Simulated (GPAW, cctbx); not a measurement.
## Al: deformation density and structure factors from DFT

Question: what cutoff and k-mesh do the bonding changes in the structure factors of Al need?

**The experiment.** Differential quantitative convergent-beam electron diffraction (P. N. H. Nakashima, arXiv:2002.01562 (2020), quoting the QCBED work of Nakashima, Smith, Etheridge and Muddle). Static X-ray structure factors in e per atom, the cell's value over the absolute value of its phase sum: 111 8.87 ± 0.01, 200 8.37 ± 0.01, 220 7.31 ± 0.03, 311 6.64 ± 0.06.

The cell is fixed at the measured lattice constants. All numbers below are calculated, apart from the measured values cited.

Structure: Fm-3m (no. 225), a = 4.0497 Å, b = 4.0497 Å, c = 4.0497 Å, α = 90.00°, β = 90.00°, γ = 90.00°.

```
atom  mult.  x  y  z
 Al1      4  0  0  0
```

## Step 1: Density and charge transfer

X-rays see the whole electron density, so the PAW density is rebuilt with its core regions. Subtracting spherical free atoms from the same code cancels the cores and leaves the deformation density Δρ, the part due to bonding.

Settings: PBE, 900 eV, 21×21×21 k-points, Fermi–Dirac width 0.05 eV; primitive cell of 1 atom.

```console
$ OMP_NUM_THREADS=1 mpirun -n 4 gpaw python run.py > gpaw.log
```

```text
|iter:   1|       0s |   -3.739605 | -0.23 |       |
|iter:   2|       1s |   -3.739918 | -3.25 | -0.97 |
|iter:   3|       1s |   -3.739731c| -3.37 | -1.00 |
|iter:   4|       2s |   -3.739944c| -4.00 | -1.57 |
|iter:   5|       2s |   -3.739948c| -5.89 | -2.90 |
|iter:   6|       3s |   -3.739949c| -6.37 | -3.31 |
|iter:   7|       3s |   -3.739949c| -8.17c| -4.72c|
```

```text
grid (40, 40, 40)  electrons 13.000  moved by bonding 0.145 e
deformation density beyond 0.5 A of the nuclei: max 0.037, min -0.048 e/A^3
atom        x       y       z   Voronoi charge  moment
Al1    0.0000  0.0000  0.0000     -0.000       0.00
mean inner potential of superposed free atoms 16.897 V
total magnetic moment 0.000 muB
```

Deformation density in a plane through the shortest contact of the Al atom at the origin, in 0.01 e/Å³ (clipped at ±99); x from -1.6 to 4.5 Å, y from 2.4 down to -2.4 Å:

```text
  .   .  -4   0   2  -1  -4   .   .  -4  -1   2   0  -4   .   .
 -4  -4  -3   1   2   0  -4  -4  -4  -4   0   2   1  -3  -4  -4
 -2  -2   0   2   3   2   0  -2  -2   0   2   3   2   0  -2  -2
  2   2   2   1   1   1   2   2   2   2   1   1   1   2   2   2
  2   2   0  -2  -3  -2   1   2   2   1  -2  -3  -2   0   2   2
  2   1  -2  -4   .  -4  -2   2   2  -2  -4   .  -4  -2   1   2
  1   1  -3   .   .   .  -3   1   1  -3   .   .   .  -3   1   1
  2   1  -2  -4   .  -4  -2   2   2  -2  -4   .  -4  -2   1   2
  2   2   0  -2  -3  -2   1   2   2   1  -2  -3  -2   0   2   2
  2   2   2   1   1   1   2   2   2   2   1   1   1   2   2   2
 -2  -2   0   2   3   2   0  -2  -2   0   2   3   2   0  -2  -2
 -4  -4  -3   1   2   0  -4  -4  -4  -4   0   2   1  -3  -4  -4
  .   .  -4   0   2  -1  -4   .   .  -4  -1   2   0  -4   .   .
```

Atoms in or within 0.15 Å of the plane: Al (2.9, 0.0), Al (0.0, 0.0) Å. Dots mark points within about 0.45 Å of a nucleus; large values next to them are atomic features.

Along the shortest contact from the Al atom at the map's origin, Al–Al at 2.86 Å, Δρ is +0.02 e/Å³ at the midpoint: little piles up between the atoms, as is usual in a metallic crystal, which this run finds. Point values carry grid noise of about 0.01 e/Å³. The run needed 7 iterations, 7.4 s on 4 cores of Arm Neoverse V1 (shared host), peak memory 0.65 GiB.

## Step 2: From the density to structure factors

The Fourier components of Δρ, added to those of the free atoms, give the static X-ray structure factors; the Mott–Bethe relation turns them into the Fourier components V of the potential that fast electrons feel.

```text
static structure factors of the conventional cell: F in electrons, V (Mott-Bethe) in volts
   h  k  l      d  |F| table  |F| free   |F| DFT   change   |V| free  |V| DFT  change %
   1  1  1  2.3381    35.804    35.813    35.529   -0.284     6.107    6.214      1.8
   0  2  0  2.0248    34.010    33.981    33.599   -0.383     5.098    5.207      2.1
   0  2  2  1.4318    29.297    29.206    29.289    0.083     3.225    3.213     -0.4
   1  3  1  1.2210    26.653    26.560    26.644    0.084     2.618    2.609     -0.3
   2  2  2  1.1690    25.859    25.769    25.875    0.106     2.474    2.464     -0.4
   0  4  0  1.0124    23.027    22.953    23.001    0.048     2.055    2.051     -0.2
   1  3  3  0.9291    21.213    21.153    21.190    0.037     1.838    1.835     -0.1
   0  4  2  0.9055    20.660    20.604    20.635    0.031     1.777    1.775     -0.1
```

The largest X-ray change is -0.38 e on 020, 1.1 % of |F|. For electrons V goes as (Z − F)/g², so a change of F counts against Z − F, which is small at low angle and wherever the atoms' terms cancel: |V| of 020 moves by +2.1 % (5.10 to 5.21 V) against -1.1 % in |F|. The last three rows change by 0.05 e or less, against 0.38 e at the top: the effect is concentrated at low angle. The tabulated Hartree–Fock atoms differ from the free DFT atoms by up to 0.09 e, so the choice of reference atom matters too.

Against the measurement (e per atom, the cell's value over the absolute value of its phase sum):

```
hkl  measured  s.u.  free atoms    PBE   error
111      8.87  0.01       8.953  8.882  +0.012
200      8.37  0.01       8.495  8.400  +0.030
220      7.31  0.03       7.301  7.322  +0.012
311      6.64  0.06       6.640  6.661  +0.021
```

R = Σ|ΔF|/ΣF goes from 0.70 % for free atoms to 0.24 % with bonding; the worst miss is 200, +0.030 e, 3.0 s.u.

## Step 3: How cheap can the run be?

Cheaper settings are set against the first, tightest run to find what the result needs. Some rows differ from it in more than one setting, so each label gives them all, and single effects show between rows that share the rest.

```
                      run  ΔF 020 (e)  ΔF 111 (e)  ΔF 222 (e)  moved (e)  R vs measured (%)   time
          900 eV 21×21×21      -0.383      -0.284      +0.106      0.145               0.24  7.4 s
          200 eV 17×17×17      -0.387      -0.283      +0.107      0.145               0.24  4.3 s
          300 eV 17×17×17      -0.387      -0.283      +0.107      0.146               0.24  4.5 s
          400 eV 17×17×17      -0.387      -0.283      +0.107      0.146               0.24  4.8 s
          550 eV 17×17×17      -0.387      -0.284      +0.107      0.146               0.24  4.9 s
             700 eV 3×3×3      -0.590      -0.235      +0.134      0.187               0.30  3.4 s
             700 eV 4×4×4      -0.462      -0.253      +0.116      0.156               0.21  3.4 s
             700 eV 7×7×7      -0.405      -0.277      +0.110      0.147               0.23  3.6 s
          700 eV 11×11×11      -0.380      -0.286      +0.106      0.145               0.24  4.1 s
700 eV 17×17×17 width 0.2      -0.383      -0.285      +0.106      0.145               0.24  5.8 s
700 eV 17×17×17 width 0.5      -0.377      -0.285      +0.106      0.144               0.24  6.2 s
```

Within 0.01 e of the base on all three: 700 eV 11×11×11, 200 eV 17×17×17, 300 eV 17×17×17, 400 eV 17×17×17, 550 eV 17×17×17, 700 eV 17×17×17 width 0.2 and 700 eV 17×17×17 width 0.5. The largest error, 0.207 e, comes with 700 eV 3×3×3. The moved charge is off by up to 29 % among these runs. Times are from shared hosts.

## Step 4: Answer

Bonding moves 0.14 e in the primitive cell of Al and changes the structure factors of the conventional cell in the table above by at most 0.38 e (020, 1.1 %). That takes R against the measured values from 0.70 to 0.24 %, though 311 gets worse. The shortest bond, Al–Al, has Δρ = +0.02 e/Å³ at its midpoint, with no localised bond charge. Within 0.01 e of the base on all three: 700 eV 11×11×11, 200 eV 17×17×17, 300 eV 17×17×17, 400 eV 17×17×17, 550 eV 17×17×17, 700 eV 17×17×17 width 0.2 and 700 eV 17×17×17 width 0.5. The largest error, 0.207 e, comes with 700 eV 3×3×3. The moved charge is off by up to 29 % among these runs. Limits: static density, frozen cores, no spin–orbit coupling.

[Outputs are excerpts: Python notices, other lines and further rows are left out; steps that failed or that the build refused (PBEsol, TPSS) are not shown.]

[Logs are printed without paths, hosts, clocks, repeated set-up lines and the standing remarks that a program may print on its own settings, such as how far it seeks lower states.]
